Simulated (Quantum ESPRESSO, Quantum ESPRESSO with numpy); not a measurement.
# Carriers in KCl (Sylvite), part 3 of 3

How do electrons and holes move in KCl (Sylvite)? Find the band edges, their curvature and the transport coefficients against doping.

Quantum ESPRESSO 7.5; DFT PBEsol, scalar-relativistic, plane waves, PseudoDojo norm-conserving pseudopotentials.

So far, gap on the ground-state mesh (eV): step 2 (a first look on a coarse mesh) 5.03.

### 5. Curvature at the band edges

The curvature is taken from levels at small steps around each extremum, in 13 directions and at two step lengths.

bands.in reads:

```
&control
  verbosity = 'high'
   calculation = 'bands'
   prefix = 'x'
   outdir = './tmp'
   pseudo_dir = './pseudo'
/
&system
  nbnd = 16
   ibrav = 0
   nat = 2
   ntyp = 2
   ecutwfc = 74.0
   occupations = 'fixed'
/
&electrons
  diago_full_acc = .true.
  diago_thr_init = 1.0d-9
   conv_thr = 1.0d-12
   mixing_beta = 0.7
   electron_maxstep = 100
/
ATOMIC_SPECIES
 K      39.0983  K.upf
 Cl     35.4500  Cl.upf
CELL_PARAMETERS angstrom
     0.000000000    3.146470000    3.146470000
     3.146470000    0.000000000    3.146470000
     3.146470000    3.146470000    0.000000000
ATOMIC_POSITIONS crystal
 K      0.000000000   0.000000000   0.000000000
 Cl     0.500000000   0.500000000   0.500000000
K_POINTS crystal
 106
   0.000000000  0.000000000  0.000000000 1
   0.000000000  0.004006210  0.004006210 1
   0.004006210  0.000000000  0.004006210 1
   0.004006210  0.004006210  0.000000000 1
   0.002832818  0.002832818  0.005665637 1
  -0.002832818  0.002832818  0.000000000 1
   0.002832818  0.005665637  0.002832818 1
  -0.002832818  0.000000000  0.002832818 1
      [... 98 more points cut here ...]
```

On the command line:

```bash
$ OMP_NUM_THREADS=1 mpirun -n 4 pw.x -nk 4 -in bands.in > bands.out
```

The program printed:

```text
[banner, memory and clock lines left out]
Program PWSCF v.7.5

     Atomic positions and unit cell read from directory:
     ./tmp/x.save/

     Message from routine setup:
     using ibrav=0 with symmetry is DISCOURAGED, use correct ibrav instead

     G-vector sticks info

     bravais-lattice index     =            0
     lattice parameter (alat)  =       8.4089  a.u.
     unit-cell volume          =     420.4336 (a.u.)^3
     number of atoms/cell      =            2
     number of atomic types    =            2
     number of electrons       =        16.00
     number of Kohn-Sham states=           16
     kinetic-energy cutoff     =      74.0000  Ry
     charge density cutoff     =     296.0000  Ry
     Exchange-correlation= PBESOL
                           (   1   4  10   8   0   0   0)

     celldm(1)=   8.408867  celldm(2)=   0.000000  celldm(3)=   0.000000
     celldm(4)=   0.000000  celldm(5)=   0.000000  celldm(6)=   0.000000

     crystal axes: (cart. coord. in units of alat)
               a(1) = (   0.000000   0.707107   0.707107 )
               a(2) = (   0.707107   0.000000   0.707107 )
               a(3) = (   0.707107   0.707107   0.000000 )

     reciprocal axes: (cart. coord. in units 2 pi/alat)
               b(1) = ( -0.707107  0.707107  0.707107 )
               b(2) = (  0.707107 -0.707107  0.707107 )
               b(3) = (  0.707107  0.707107 -0.707107 )

     PseudoPot. # 1 for K  read from file:
     ./pseudo/K.upf
     Pseudo is Norm-conserving + core correction, Zval =  9.0
     Using radial grid of 2250 points,  6 beta functions with:
                l(1) =   0
                l(2) =   0
                l(3) =   1
                l(4) =   1
                l(5) =   2
                l(6) =   2

     PseudoPot. # 2 for Cl read from file:
     ./pseudo/Cl.upf
     Pseudo is Norm-conserving + core correction, Zval =  7.0
     Using radial grid of 1028 points,  6 beta functions with:
                l(1) =   0
                l(2) =   0
                l(3) =   1
                l(4) =   1
                l(5) =   2
                l(6) =   2

     atomic species   valence    mass     pseudopotential
     K                 9.00    39.09830     K ( 1.00)
     Cl                7.00    35.45000     Cl( 1.00)

     48 Sym. Ops., with inversion, found

   Cartesian axes

     site n.     atom                  positions (alat units)
         1        K      tau(   1) = (   0.0000000   0.0000000   0.0000000  )
         2        Cl     tau(   2) = (   0.7071068   0.7071068   0.7071068  )

   Crystallographic axes

     site n.     atom                  positions (cryst. coord.)
         1        K      tau(   1) = (  0.0000000  0.0000000  0.0000000  )
         2        Cl     tau(   2) = (  0.5000000  0.5000000  0.5000000  )

     number of k points=   106
                       cart. coord. in units 2pi/alat
        k(    1) = (   0.0000000   0.0000000   0.0000000), wk =   0.0188679
        k(    2) = (   0.0056656   0.0000000  -0.0000000), wk =   0.0188679
        k(    3) = (   0.0000000   0.0056656  -0.0000000), wk =   0.0188679
        k(    4) = (   0.0000000   0.0000000   0.0056656), wk =   0.0188679
        k(    5) = (   0.0040062   0.0040062  -0.0000000), wk =   0.0188679
        k(    6) = (   0.0040062  -0.0040062   0.0000000), wk =   0.0188679
        [...]

                       cryst. coord.
        k(    1) = (   0.0000000   0.0000000   0.0000000), wk =   0.0188679
        k(    2) = (  -0.0000000   0.0040062   0.0040062), wk =   0.0188679
        k(    3) = (   0.0040062  -0.0000000   0.0040062), wk =   0.0188679
        k(    4) = (   0.0040062   0.0040062   0.0000000), wk =   0.0188679
        k(    5) = (   0.0028328   0.0028328   0.0056656), wk =   0.0188679
        k(    6) = (  -0.0028328   0.0028328  -0.0000000), wk =   0.0188679
        [...]

     Dense  grid:    36085 G-vectors     FFT dimensions: (  48,  48,  48)

     Dynamical RAM for                 wfc:       1.10 MB

     Dynamical RAM for     wfc (w. buffer):       1.10 MB

     Dynamical RAM for           str. fact:       1.10 MB

     Dynamical RAM for           local pot:       0.00 MB

     Dynamical RAM for          nlocal pot:       2.48 MB

     Dynamical RAM for                qrad:       2.76 MB

     Dynamical RAM for          rho,v,vnew:       4.18 MB

     Dynamical RAM for           G-vectors:       2.34 MB

     Dynamical RAM for          h,s,v(r/c):       0.05 MB

     Dynamical RAM for          <psi|beta>:       0.01 MB

     Dynamical RAM for                 psi:       2.21 MB

     Dynamical RAM for                hpsi:       2.21 MB

     Dynamical RAM for      wfcinit/wfcrot:       2.21 MB

     The potential is recalculated from file :
     ./tmp/x.save/charge-density

     Starting wfcs are    9 randomized atomic wfcs +    7 random wfcs

     Band Structure Calculation
     Davidson diagonalization with overlap

     Computing kpt #:     1  of    27 on this pool

     Computing kpt #:     2  of    27 on this pool

     Computing kpt #:     3  of    27 on this pool

     Computing kpt #:     4  of    27 on this pool

     Computing kpt #:     5  of    27 on this pool

     Computing kpt #:     6  of    27 on this pool

     Computing kpt #:     7  of    27 on this pool

     Computing kpt #:     8  of    27 on this pool

     Computing kpt #:     9  of    27 on this pool

     Computing kpt #:    10  of    27 on this pool

     Computing kpt #:    11  of    27 on this pool

     Computing kpt #:    12  of    27 on this pool

     Computing kpt #:    13  of    27 on this pool

     Computing kpt #:    14  of    27 on this pool

     Computing kpt #:    15  of    27 on this pool

     Computing kpt #:    16  of    27 on this pool

[...]
Computing kpt #:    20  of    27 on this pool

     Computing kpt #:    21  of    27 on this pool

     Computing kpt #:    22  of    27 on this pool

     Computing kpt #:    23  of    27 on this pool

     Computing kpt #:    24  of    27 on this pool

     Computing kpt #:    25  of    27 on this pool

     Computing kpt #:    26  of    27 on this pool

     Computing kpt #:    27  of    27 on this pool

     ethr =  1.00E-09,  avg # of iterations = 70.3

     End of band structure calculation

          k = 0.0000 0.0000 0.0000 (  4573 PWs)   bands (ev):

   -26.2061 -11.2523  -9.7330  -9.7330  -9.7330   0.8376   0.8376   0.8376
     5.8650   9.1176   9.1176   9.1176   9.9827   9.9827  13.5781  16.8321

          k = 0.0057 0.0000-0.0000 (  4573 PWs)   bands (ev):

   -26.2061 -11.2523  -9.7330  -9.7330  -9.7329   0.8372   0.8375   0.8375
     5.8655   9.1171   9.1181   9.1181   9.9828   9.9832  13.5790  16.8306

          k = 0.0000 0.0057-0.0000 (  4573 PWs)   bands (ev):

   -26.2061 -11.2523  -9.7330  -9.7330  -9.7329   0.8372   0.8375   0.8375
     5.8655   9.1171   9.1181   9.1181   9.9828   9.9832  13.5790  16.8306

          k = 0.0000 0.0000 0.0057 (  4573 PWs)   bands (ev):

   -26.2061 -11.2523  -9.7330  -9.7330  -9.7329   0.8372   0.8375   0.8375
     5.8655   9.1171   9.1181   9.1181   9.9828   9.9832  13.5790  16.8306

     [... levels at further points cut ...]
          k = 0.0123-0.0123-0.0123 (  4573 PWs)   bands (ev):

   -26.2060 -11.2529  -9.7330  -9.7330  -9.7322   0.8334   0.8365   0.8365
     5.8728   9.1144   9.1215   9.1215   9.9868   9.9868  13.5907  16.8105

     XML data file, pseudopotentials, collected wavefunctions
```

The job ended after 22 s (4 MPI ranks of AMD EPYC 7R32 (Zen 2), shared host; peak memory 0.08 GiB).

Numbers from this step:

```
gap                             : 5.027 eV
least direct gap at the extrema : 5.027 eV
```

Principal masses from central differences at 0.008 and 0.03 1/Å; none where several bands meet, where no mass tensor could be fitted or where the gap at the point is too small for a parabola; 0.04 and 0.08 1/Å away from Γ, extrapolated to zero step, since the plane-wave count jumps with k. Band extrema:

```tsv
band	point	k1	k2	k3	valleys in the zone	degeneracy	E - E_VBM (eV)	direct gap there (eV)	m1 (m_e)	m2 (m_e)	m3 (m_e)	DOS mass of one valley (m_e)	conductivity mass (m_e)	non-parabolicity (1/eV)
conduction	Γ	0	0	0	1	1	5.027	5.027	0.439	0.439	0.439	0.439	0.439	-
valence	Γ	0	0	0	1	3	0	5.027	-	-	-	-	-	-
```

Cartesian directions of the cell. Directional masses, by row:

```tsv
band	point	branch from the edge	offset from the edge (eV)	m along 100 (m_e)	m along 010 (m_e)	m along 001 (m_e)	m along 110 (m_e)	m along 101 (m_e)	m along 011 (m_e)	m along 111 (m_e)
conduction	Γ	1	0	0.439	0.439	0.439	0.439	0.439	0.439	0.439
valence	Γ	1	0	4.99	4.99	4.99	4.98	4.98	4.98	3.22
valence	Γ	2	0	4.99	4.99	4.99	2.73	2.73	2.73	3.22
valence	Γ	3	0	0.692	0.692	0.692	0.781	0.781	0.781	0.816
```

Band alignment, in eV, zero at the valence-band maximum:

```tsv
	energy (eV)
conduction Γ	5.03
valence Γ	0.00
valence Γ	0.00
valence Γ	0.00
```

The refined gap is 5.027 eV, within a few meV of the value on the ground-state mesh. The valence top is threefold here, which spin–orbit coupling would split.

### 6. Transport from the interpolated bands

Boltzmann transport with one relaxation time: doping only moves the chemical potential, and τ drops out of the Seebeck and Hall coefficients.

This step: DFT PBEsol, scalar-relativistic, plane waves, PseudoDojo norm-conserving pseudopotentials (Quantum ESPRESSO with numpy post-processing).

Numbers from this step:

* hole density-of-states mass at 300 K: 7.04 m_e, all valleys
* electron density-of-states mass at 300 K: 0.446 m_e, all valleys; rough where light
* gap used: 5.027 eV

Rigid bands, constant relaxation time; rows that the mesh does not resolve are left out; x, y and z agree. Transport, by row, the first 40 of 48 rows:

```tsv
T (K)	doping (cm^-3, + holes)	mu - E_VBM (eV)	S x (uV/K)	sigma/tau x (1/(Ω m s))	kappa_e/tau x (W/(m K s))	S² sigma/tau x (W/(m K² s))	R_H, B along z (cm³/C)	Lorenz number (1e-8 V²/K²)	conductivity mass (m_e)	minority/majority carriers	mean S with tau ~ 1/DOS (uV/K)
300	-1.00e21	5.739	-14.6	4.78e19	3.49e14	1.02e10	-0.00622	2.43	0.589	1.80e-97	-5.5
300	-3.00e20	5.371	-31.1	1.66e19	1.19e14	1.60e10	-0.0208	2.4	0.51	9.20e-91	-17.1
300	-1.00e20	5.196	-61.4	5.95e18	4.07e13	2.24e10	-0.0624	2.28	0.473	2.40e-87	-37.8
300	-3.00e19	5.098	-123.1	1.84e18	1.15e13	2.78e10	-0.208	2.08	0.461	3.60e-85	-89.8
300	-1.00e19	5.047	-200.3	6.17e17	3.61e12	2.47e10	-0.626	1.95	0.457	7.70e-84	-159.3
300	-3.00e18	5.008	-296.9	1.86e17	1.05e12	1.64e10	-2.09	1.89	0.455	1.20e-82	-251.5
300	-1.00e18	4.977	-389.4	6.20e16	3.48e11	9.40e9	-6.26	1.87	0.454	1.20e-81	-342.5
300	-1.00e17	4.916	-586.8	6.20e15	3.47e10	2.14e9	-62.6	1.86	0.454	1.20e-79	-539.2
300	1.00e17	0.2185	941.8	7.78e14	4.22e9	6.90e8	85.9	1.81	3.62	1.20e-79	884.5
300	1.00e18	0.159	743.3	7.78e15	4.22e10	4.30e9	8.59	1.81	3.62	1.20e-81	686.1
300	3.00e18	0.1305	648.7	2.33e16	1.27e11	9.82e9	2.86	1.81	3.62	1.40e-82	591.5
300	1.00e19	0.0993	545.1	7.77e16	4.23e11	2.31e10	0.859	1.81	3.63	1.20e-83	487.9
300	3.00e19	0.0705	450.8	2.33e17	1.27e12	4.73e10	0.286	1.82	3.63	1.30e-84	393.8
300	1.00e20	0.0382	348.4	7.73e17	4.24e12	9.38e10	0.086	1.83	3.65	1.10e-85	291.7
300	3.00e20	0.0063	257.5	2.29e18	1.28e13	1.52e11	0.0288	1.87	3.69	1.10e-86	201.7
300	1.00e21	-0.0363	166	7.32e18	4.34e13	2.02e11	0.00874	1.97	3.85	6.40e-88	111.9
600	-1.00e21	5.735	-29.4	4.76e19	6.85e14	4.12e10	-0.00623	2.4	0.592	1.10e-48	-11.6
600	-3.00e20	5.364	-61.2	1.64e19	2.26e14	6.17e10	-0.0208	2.29	0.514	4.70e-45	-35.2
600	-1.00e20	5.183	-113.7	5.85e18	7.35e13	7.56e10	-0.0625	2.09	0.482	4.70e-43	-77.6
600	-3.00e19	5.069	-196.8	1.80e18	2.09e13	6.97e10	-0.208	1.93	0.47	1.40e-41	-153.9
600	-1.00e19	4.996	-284.5	6.04e17	6.78e12	4.89e10	-0.625	1.87	0.467	1.80e-40	-238.4
600	-3.00e18	4.928	-385.7	1.82e17	2.01e12	2.70e10	-2.08	1.85	0.465	2.20e-39	-338.1
600	-1.00e18	4.87	-479.6	6.06e16	6.69e11	1.39e10	-6.25	1.84	0.465	2.00e-38	-431.6
600	-1.00e17	4.75	-677.7	6.06e15	6.68e10	2.78e9	-62.5	1.84	0.465	2.10e-36	-629.5
600	1.00e17	0.5011	1044	6.20e14	6.06e9	6.76e8	93.9	1.63	4.55	2.10e-36	973.7
600	1.00e18	0.382	845.6	6.20e15	6.06e10	4.43e9	9.39	1.63	4.55	2.10e-38	775.3
600	3.00e18	0.3252	750.9	1.86e16	1.82e11	1.05e10	3.13	1.63	4.55	2.30e-39	680.7
600	1.00e19	0.2629	647.2	6.20e16	6.06e11	2.60e10	0.939	1.63	4.55	2.10e-40	577
600	3.00e19	0.2059	552.7	1.86e17	1.82e12	5.67e10	0.313	1.63	4.55	2.30e-41	482.5
600	1.00e20	0.143	449.5	6.17e17	6.04e12	1.25e11	0.094	1.63	4.57	2.00e-42	379.2
600	3.00e20	0.0844	356.3	1.84e18	1.80e13	2.33e11	0.0314	1.64	4.61	2.20e-43	286
600	1.00e21	0.016	257.5	5.93e18	5.88e13	3.93e11	0.0095	1.65	4.75	1.70e-44	187
900	-1.00e21	5.729	-44.1	4.73e19	9.96e14	9.21e10	-0.00624	2.34	0.596	3.00e-32	-18.2
900	-3.00e20	5.353	-89	1.62e19	3.18e14	1.29e11	-0.0208	2.17	0.521	1.30e-29	-54.1
900	-1.00e20	5.16	-154.6	5.72e18	1.03e14	1.37e11	-0.0626	2	0.492	4.60e-28	-111.6
900	-3.00e19	5.024	-245.6	1.76e18	2.98e13	1.06e11	-0.209	1.89	0.482	8.90e-27	-198.2
900	-1.00e19	4.926	-336.3	5.89e17	9.80e12	6.66e10	-0.626	1.85	0.478	9.40e-26	-287.2
900	-3.00e18	4.828	-438.7	1.77e17	2.92e12	3.41e10	-2.09	1.83	0.477	1.10e-24	-388.8
900	-1.00e18	4.741	-532.9	5.91e16	9.73e11	1.68e10	-6.26	1.83	0.477	1.00e-23	-482.9
900	-1.00e17	4.562	-731.2	5.91e15	9.72e10	3.16e9	-62.6	1.83	0.477	1.00e-21	-681
```

Mean of the diagonal. The Seebeck coefficient by p-type doping:

```tsv
p-type doping (cm^-3)	300 K (μV/K)	600 K (μV/K)	900 K (μV/K)
1.0e17	942	1044	1098
1.0e18	743	846	900
3.0e18	649	751	805
1.0e19	545	647	701
3.0e19	451	553	607
1.0e20	348	450	503
3.0e20	258	356	409
1.0e21	166	258	308
```

The density of states has structure finer than the step of the table below, so its rows give means over 0.25 eV, whole bins alone (the curve runs from -1.5 to 6.5 eV). Peaks (eV: height): -0.740: 7.08, -0.340: 21.5.

The density of states by energy, zero at the valence-band maximum; means over each step:

```tsv
energy (eV)	density of states (states/eV/cell)
-1.25	2.4e-4
-1.00	1.34
-0.75	5.33
-0.50	4.50
-0.25	11.7
0.00	1.11
0.25	0
0.50	0
0.75	0
1.00	0
1.25	0
1.50	0
1.75	0
2.00	0
2.25	0
2.50	0
2.75	0
3.00	0
3.25	0
3.50	0
3.75	0
4.00	0
4.25	0
4.50	0
4.75	0
5.00	0.0109
5.25	0.0650
5.50	0.109
5.75	0.153
6.00	0.202
6.25	0.258
```

Settings: bands on 18×18×18 points, 1247 star functions (5 a point), sums on 108×108×108; no shift of the gap.

The thermal density-of-states mass of electrons, 0.45 mₑ, agrees with 0.44 mₑ from the curvature and the valley count.

### 7. What came out

| Quantity | Value |
| --- | --- |
| gap | 5.027 eV, direct |
| valence-band maximum | Γ |
| conduction-band minimum | Γ |
| electron masses (mₑ) | 0.439, 0.439, 0.439 |
| hole masses along [100], from the top branch down (mₑ) | 4.99, 4.99, 0.692 |
| hole masses along [111], from the top branch down (mₑ) | 3.22, 3.22, 0.816 |
| Seebeck coefficient at 300 K, n-type 1e19 cm⁻³ (x, y, z) | -200, -200, -200 µV/K |
| Seebeck coefficient at 300 K, p-type 1e19 cm⁻³ (x, y, z) | 545, 545, 545 µV/K |

In words: KCl (Sylvite) has a direct gap of 5.03 eV at this level, from Γ to Γ, with conductivity masses of 0.44 mₑ (from the curvature) for electrons and 3.6 mₑ (thermal average) for holes. The conduction valley is nearly isotropic. The valence top is 3-fold degenerate, so holes have several branches whose masses depend on direction. At 1e20 cm⁻³ and 300 K the power factor over τ is larger for holes, by a factor of 4.2; equal relaxation times are assumed, which favours heavy bands. Between 1e17 and 1e18 cm⁻³ the Seebeck coefficient of holes falls by 198 µV/K, the (k/e) ln 10 = 198 µV/K a decade of a non-degenerate gas. Holes in wide-gap halides tend to trap themselves and hop, and such crystals are hard to dope, so the p-type rows are formal. Semilocal functionals usually give gaps that are too small, and light masses that are too light along with them. Without spin–orbit coupling the valence top is threefold; the coupling would split off one band and change the heavy-hole masses.

[Launcher and loader lines and one remark on files are left out of these logs.]

[Logs are printed without paths, hosts, clocks, repeated set-up lines and the standing remarks that a program may print on its own settings, such as how far it seeks lower states.]

[Hosts, paths, dates, database ids (printed as entryN), source tags and the programs' standing remarks are cut or masked in the printed files.]
